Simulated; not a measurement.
# The hydrogen interstitial H_i (bond centre, by S) in MgS (F-43m) at charge −1, part 2 of 2

Wanted: the geometry of H_i (bond centre, by S) at charge −1 in MgS (F-43m), and the states that it brings. We take a cell of 54 host atoms with 1 H put in.

Plane-wave PAW DFT, r2SCAN; relaxation and single points of a defect supercell at fixed charge in a uniform background.

So far: Set-up; Geometry, r2SCAN.

## Step 2: Geometry, r2SCAN (continued)

Level of this step: plane-wave PAW DFT, r2SCAN; relaxation of all atoms of a defect supercell at fixed charge in a uniform background; PAW set soft_1.

Step by step:

```
step  energy less that of the first step (eV)  largest force component (eV/Å)
   1                                   0.0000                          7.2975
   2                                  -2.2852                          3.9216
   3                                  -3.8373                          1.6250
   4                                  -4.4733                          1.1970
   5                                  -4.9018                          0.7745
   6                                  -5.1631                          0.6329
   7                                  -5.4038                          0.3541
   8                                  -5.6053                          0.4824
   9                                  -5.8193                          0.5679
  10                                  -6.0419                          0.5704
  11                                  -6.3059                          0.5450
  12                                  -6.5706                          0.5348
  13                                  -6.8831                          0.5754
  14                                  -7.2395                          0.5701
  15                                  -7.5719                          0.4821
  16                                  -7.7809                          0.3730
  17                                  -7.8975                          0.3531
  18                                  -7.9370                          0.2250
  19                                  -7.9806                          0.0241
  20                                  -7.9806                          0.0234
  21                                  -7.9818                          0.0126
```

The atoms that moved most (Å, from the sites as typed, ahead of the random displacement, the mean shift of all atoms taken out):

| atom | dx | dy | dz | length |
| --- | --- | --- | --- | --- |
| H55 | -0.695 | -0.696 | -2.085 | 2.305 |
| Mg11 | -0.165 | 0.189 | 0.216 | 0.331 |
| Mg23 | 0.187 | -0.163 | 0.213 | 0.327 |
| Mg27 | 0.190 | 0.191 | -0.140 | 0.304 |
| Mg29 | -0.173 | -0.171 | -0.146 | 0.284 |
| S28 | 0.011 | 0.011 | 0.162 | 0.162 |
| S12 | 0.135 | 0.010 | 0.038 | 0.140 |
| S24 | 0.009 | 0.135 | 0.036 | 0.140 |

The largest force component ends at 0.0126 eV/Å, within the tolerance of 0.02 eV/Å. The energy fell by 7.98 eV, counted from the randomly displaced start.

Neighbours of H55 at the end:

| atom | distance (Å) |
| --- | --- |
| Mg29 | 2.132 |
| Mg27 | 2.144 |
| Mg11 | 2.145 |
| Mg23 | 2.151 |
| S6 | 2.952 |
| S10 | 2.953 |
| S12 | 2.953 |
| S22 | 2.953 |
| S24 | 2.954 |
| S28 | 2.954 |

## Step 3: Levels and charges at this geometry

The relaxed structure is kept and the sampling changed to a 2×2×2 shifted mesh. This run also reports how far each state near the gap is spread.

The sampling is now a 2×2×2 shifted mesh.

Input file qm1.point/input.yaml:

```yaml
crystal:
  checkpoint: "../qm1.relax.run"
  host: checkpoint
total_charge: -1
basis:
  ecutwfc: 500
  xc_grid: 2
hamiltonian:
  xc: r2scan
  pseudopotentials: { kind: paw, paw: { folder: soft_1 } }
kpoints:
  mp_grid: { grid: [2, 2, 2], shift: [0.5, 0.5, 0.5] }
scf:
  occupations: { method: fermi_dirac, width: 0.01 }
  max_iter: 60
output:
  forces: true
  eigenvalues: true
  charged_corrections:
    epsilon: 4.14
    static_epsilon: 6.73
    defect_position: [0.375, 0.375, 0.541667]
  eigenstates: { localisation: true }
  populations: true
  band_densities: [{ bands: [v1, v1] }, { bands: [c1, c1] }]
  write_density: true
  write_potential: true
  volumetric_format: npy
checkpoint:
  read: "../qm1.relax.run"
  write: "../qm1.point.run"
  compress: false
  write_wavefunctions: false
  write_every: 100000
```

The run is started by

```sh
> dft run input.yaml --threads 8 --pin off --max-ram 15073MiB --backend cpu --events-out ev --progress --plain --runs-dir out
```

Numbers of over 12 decimals in the logs are rounded to 6 here.

Log:

```text
[...]
crystal.checkpoint: the structure is that of <dir>, a `relax` run, at its step 21: its result, under r2scan at a charge of -1 e; 55 atoms read, 0 with a starting moment; crystal.structure_sha256 for this input is
[...]
Crystal: 55 atoms, lattice volume = 1226.153 Å³
Basis set: ecut = 500 eV, 30923 PW (Γ), exchange–correlation on 180×180×180 points (8 copies of the dense FFT grid, shifted against one another)
Bands: 272, of which v1, the nominal top of the filled ones, is band 217 counted from 1 (216 counted from 0)
Symmetry: 1 space group operations
[...]
k-points: 4 of 8 (time reversal used)
[...]
SCF iter   6: F=-76568.380660 eV  HF=-76568.380660 eV  |F-HF|=7.28e-10  |Δ(HF+E_count)|=   5.49e-8  Δρ=7.58e-7  dr2=6.28e-9  dr2_τ=4.43e-10  ethr=2.30e-11  ⟨swp⟩=22.2  Hψ=10033  notcnv=0
SCF 1 converged in 6 iterations: F = -76568.380660 eV  dr2 = 6.28e-9
[...]
SCF converged after 6 iterations
Free energy (F): -76568.380660 eV
[...]
Internal energy: -76568.380660 eV  (E = F + TS)
E sigma→0 (E₀):  -76568.380660 eV
Fermi energy:    5.445394 eV
[...]
--- Forces (eV/Å), atoms counted from 1 ---
  atom   1  Mg     0.00759736     0.00680619     0.01020131
  atom   2  S     -0.00495937    -0.00288588    -0.00804517
  [... 8 atoms left out ...]
  atom  11  Mg    -0.00727956     0.01059081     0.01315903
  atom  12  S      0.01071267     0.00564285     0.00350962
  [... 11 atoms left out ...]
  atom  24  S      0.00792609     0.01013637     0.00192824
  [... 2 atoms left out ...]
  atom  27  Mg     0.01094789     0.01162076    -0.00884821
  atom  28  S      0.00616539     0.00187980     0.01103056
  atom  29  Mg    -0.00719704    -0.01041121    -0.00725460
  atom  30  S      0.01295226     0.01264574     0.01090576
  [... 2 atoms left out ...]
  atom  33  Mg     0.00943289     0.00800390    -0.00010535
  [... 11 atoms left out ...]
  atom  45  Mg     0.00657608     0.00861906     0.00157685
  [... 9 atoms left out ...]
  atom  55  H     -0.00136447     0.00053673     0.00182557
  max |Σ_I F_I| component: 2.41e-2 eV/Å
--- Charged-cell corrections in eV (Makov–Payne, q = -1.000 e, ε = 4.140 of the electrons, 6.730 with the ions) ---
[...]
E_corr1          = +0.469295  (monopole, q²α_M/2εL)
  F Makov-Payne    = n/a  (the rows are of the electrons' constant alone; dft place-levels tells what screens the charge)
[...]
--- Band table (eV) ---
[...]
[... further k-points left out ...]
--- Löwdin populations: 55 sites ---
  site symbol       q [e]
     0     Mg      8.5656
     1      S      7.3245
  [... 8 atoms left out ...]
    10     Mg      8.5523
    11      S      7.3316
  [... 11 atoms left out ...]
    23      S      7.3315
  [... 2 atoms left out ...]
    26     Mg      8.5524
    27      S      7.3316
    28     Mg      8.5522
    29      S      7.3113
  [... 2 atoms left out ...]
    32     Mg      8.5656
  [... 11 atoms left out ...]
    44     Mg      8.5656
  [... 9 atoms left out ...]
    54      H      1.7497
  spilling = 0.007374 (of n_electrons = 434.000000)
--- Band densities, each state counted as filled ---
  window                                       electrons  max residual (eV)  cut levels
  bands: [v1, v1]                               2.000000             3.1e-9           0
  bands: [c1, c1]                               2.000000             3.0e-4           0
```

It took 65 s on 8 threads of Intel Xeon Platinum 8375C at 2.90GHz (Ice Lake), shared host; peak memory 7.4 GiB.

Under r2SCAN at a 2×2×2 shifted mesh the largest force component on this structure is 0.02 eV/Å.

From eigenstates.tsv, first k-point; energies on the run's zero. The participation number counts the atoms that a state is spread over, of 55; bands count from 0.

```
spin  band  energy (eV)  occupation  participation  largest share on  share
both   211        2.684        2.00           22.0               S30   0.11
both   212        2.685        2.00           21.9               S30   0.11
both   213        2.708        2.00            8.1               S30   0.29
both   214        2.924        2.00           11.5               S36   0.19
both   215        2.926        2.00           11.5               S26   0.20
both   216        3.489        2.00            5.1               H55   0.41
both   217        7.290        0.00           51.6               Mg3   0.03
both   218        7.784        0.00           49.6               Mg3   0.03
both   219        7.785        0.00           49.6               Mg3   0.03
both   220        7.807        0.00           44.1               Mg3   0.04
both   221        8.162        0.00           47.0               Mg5   0.04
```

Under r2SCAN at the first k-point of a 2×2×2 shifted mesh, the highest filled state is spread over 5 of 55 atoms, and the lowest empty one, 3.80 eV above it, is spread over 52 of 55 atoms.

Löwdin populations of the atoms near the centre, and their excess over far atoms of the same element, which can also hold differences between inequivalent host sites (the log counts sites from 0):

| atom | distance from the centre (Å) | electrons | excess |
| --- | --- | --- | --- |
| Mg29 | 1.14 | 8.552 | -0.016 |
| S28 | 1.32 | 7.332 | 0.008 |
| H55 | 2.31 | 1.750 | - |
| Mg27 | 2.86 | 8.552 | -0.016 |
| S30 | 3.02 | 7.311 | -0.013 |
| Mg33 | 3.13 | 8.566 | -0.003 |
| Mg45 | 3.14 | 8.566 | -0.003 |
| S12 | 3.15 | 7.332 | 0.007 |

Smooth density of the highest filled band in the ac plane at fractional y = 0.375, through the centre, with atoms of Mg and S within 0.45 Å of it.

Ten steps, logarithmic in the rise over the least value, from '0' (0.000 Å⁻³) to '9' (0.052 Å⁻³), each cell a mean:
```
1212222111111111111111111111221121
4432111111111111111111111111111123
4553211111111111111111111111111123
3444211111111112111111121111111112
3444432111122212211111122112211112
4689976421123431121111112123321113
4689997542112343111111111123432112
2456776543111222211111111112222111
0322233222211111111111111111111111
3322466653233221111111111111111112
4542367775235542111111111111111113
4677436776346774211111221122111112
2689863565347997312111233123321112
4358986323147998434321234323432123
4544787532235787345532123322332123
3454245543123555334542112221122111
1233212332111232112332121111111111
1122211111111111111222111111111111
1222111111112211111111222111111111
1233221111123332111111233321111111
1233332111112343211111233321111111
2222222111111121111111122212221111
1234321111111112111111111123332111
1123332111111112221111111123332111
```
Columns run along a (12.0 Å), rows up along c (12.0 Å). Atoms in or near the plane, at fractional coordinates: Mg at (0.00, 0.00), S at (0.09, 0.08), Mg at (0.00, 0.33), Mg at (0.34, 0.00), S at (0.42, 0.09), S at (0.42, 0.75), Mg at (0.67, 0.00), S at (0.75, 0.08), Mg at (0.67, 0.33), S at (0.75, 0.42), Mg at (0.67, 0.67), S at (0.76, 0.75).

Smooth density of the lowest empty band in the ac plane at fractional y = 0.375, through the centre, with atoms of Mg and S within 0.45 Å of it.

Ten even steps from '0' (0.03 × 1e-3 Å⁻³) to '9' (4.32 × 1e-3 Å⁻³), each cell a mean:
```
1011222222101122333321001111222110
0012223333211134455543111122222221
1012233333320013456654200122223332
2111222333333222345554211333333222
2222322222346876423443236787432221
0145531112223657721233115976422221
0026851001111147830011101697201111
0001331000111124542111000146421111
0000000000011122333321011123332221
1000000000000122233333211122333322
0000000000000011233332210012233322
1012100000012211223332211111223322
2246520000014753222322236775222322
1235851000002673221222125776311222
0123431000000133210111001355200011
0012210000000001221100000134321110
1012222222111111222210111355665421
1012233333221122223322101467888863
2001233333321112223322100257899985
3112222333332123332222221125789986
4445631223346647632221136544467875
2356851112225987842221115864324664
1026851001111268631011101477301222
1002331011100012321001010023310011
```
Columns run along a (12.0 Å), rows up along c (12.0 Å). Atoms in or near the plane, at fractional coordinates: Mg at (0.00, 0.00), S at (0.09, 0.08), Mg at (0.00, 0.33), Mg at (0.34, 0.00), S at (0.42, 0.09), S at (0.42, 0.75), Mg at (0.67, 0.00), S at (0.75, 0.08), Mg at (0.67, 0.33), S at (0.75, 0.42), Mg at (0.67, 0.67), S at (0.76, 0.75).

Electrostatic potential energy in the ac plane at fractional y = 0.375, through the centre, with atoms of Mg and S within 0.45 Å of it. With pseudopotentials it is smooth inside the atoms' cores, unlike the true potential.

Values in eV, 13 rows by 16 columns, each cell a mean:
```
-26   1   7   7  -6 -33  -9   6   7   0 -29 -18   5   8   5 -16
  1   2   8   9   7   3   1   6   8   8   4   1   5   8   8   6
 -4 -27  -4   8   8   2 -25 -11   6   6   6 -11 -24   1   8   7
 -1 -12 -10   3  -1   3 -14 -26   0  -5 -12  -3 -24 -14   4   0
-33  -3   6   4 -22 -24   3   5   6  -5 -38 -17   4   6   6 -10
 -6  -2   6   8   2  -7   2   8   9   7   0  -2   5   8   8   5
 -1  -8   5   7   7   5  -7  -2   8   8   6  -9 -10   6   8   8
 -2 -29 -14   2  -7  -1 -14 -30  -2   2   1  -9 -33  -9   3   0
-21   0   1   4 -18 -28   1   0   3  -6 -37 -11   0   2   0 -33
-17   1   8   8   5  -1   3   8   8   5 -12 -13   4   8   6  -6
  1  -2   6   8   8   4  -6   3   8   8   6  -2   1   7   8   7
 -4 -33 -15   5   5   2 -28 -27   3   5   5 -15 -33  -4   5   4
-11  -6 -10   2 -16 -19  -2  -8   2  -8 -24  -3 -10  -4  -1 -26
```
Columns run along a (12.0 Å; values clipped at the 3rd and 97th percentile), rows up along c (12.0 Å). Atoms in or near the plane, at fractional coordinates: Mg at (0.00, 0.00), S at (0.09, 0.08), Mg at (0.00, 0.33), Mg at (0.34, 0.00), S at (0.42, 0.09), S at (0.42, 0.75), Mg at (0.67, 0.00), S at (0.75, 0.08), Mg at (0.67, 0.33), S at (0.75, 0.42), Mg at (0.67, 0.67), S at (0.76, 0.75).

## Step 4: Results

* charge: −1
* total moment: none, the run has no spin polarisation
* energy gained in the first finished relaxation of this state as set up: 7.98 eV, from the start as set up
* largest displacement from the places given at the start: 2.30 Å
* neighbours of H55: Mg 2.13, Mg 2.14, Mg 2.15, Mg 2.15, S 2.95, S 2.95, S 2.95, S 2.95, S 2.95, S 2.95 Å
* correction by place-levels, image charge and alignment (r2SCAN): 0.22 eV
* highest filled state at the first k-point: spread over 5 of 55 atoms
* lowest empty state at the first k-point: 3.80 eV above it, spread over 52 of 55 atoms

In words: At charge −1 the cell relaxes by 7.98 eV from its start (a figure that depends in part on that start) in its first finished relaxation; after the last one (r2SCAN) atoms stand up to 2.30 Å from the places given at the start; at the first k-point the highest filled state is spread over 5 of 55 atoms and the lowest empty one lies 3.80 eV above it. place-levels (r2SCAN) holds charge −1 at 0 μB, and puts (0/−1) at 1.52 eV (no change of the lowest state) above the valence top, with a gap of 4.14 eV. The energy fell by 7.982 eV from the randomly displaced start; against the sites as typed, H55 ends farthest off, by 2.30 Å, once the mean shift is taken out. H55 ends 2.31 Å from where it was put, so the defect's name tells the start alone. Against a neutral run at the same places, place-levels reads the difference in charge as narrow (1.47 Å where it is widest against the cell, wide from 1.70 Å); the carrier so read can be that of either run. What this leaves open: r2SCAN makes the gap too small and tends to spread out bound carriers.

[Logs are printed without paths, hosts, clocks, repeated set-up lines and the standing remarks that a program may print on its own settings, such as how far it seeks lower states.]

[Hosts, paths, dates, database ids (printed as entryN), source tags and the programs' standing remarks are cut or masked in the printed files.]

[A defect's name tells the site on which it was built; relaxed atoms can leave that site.]

[For some hosts the program warned that the k-mesh of the response run may be too coarse for force constants and the static dielectric constant; such warnings are not shown here.]
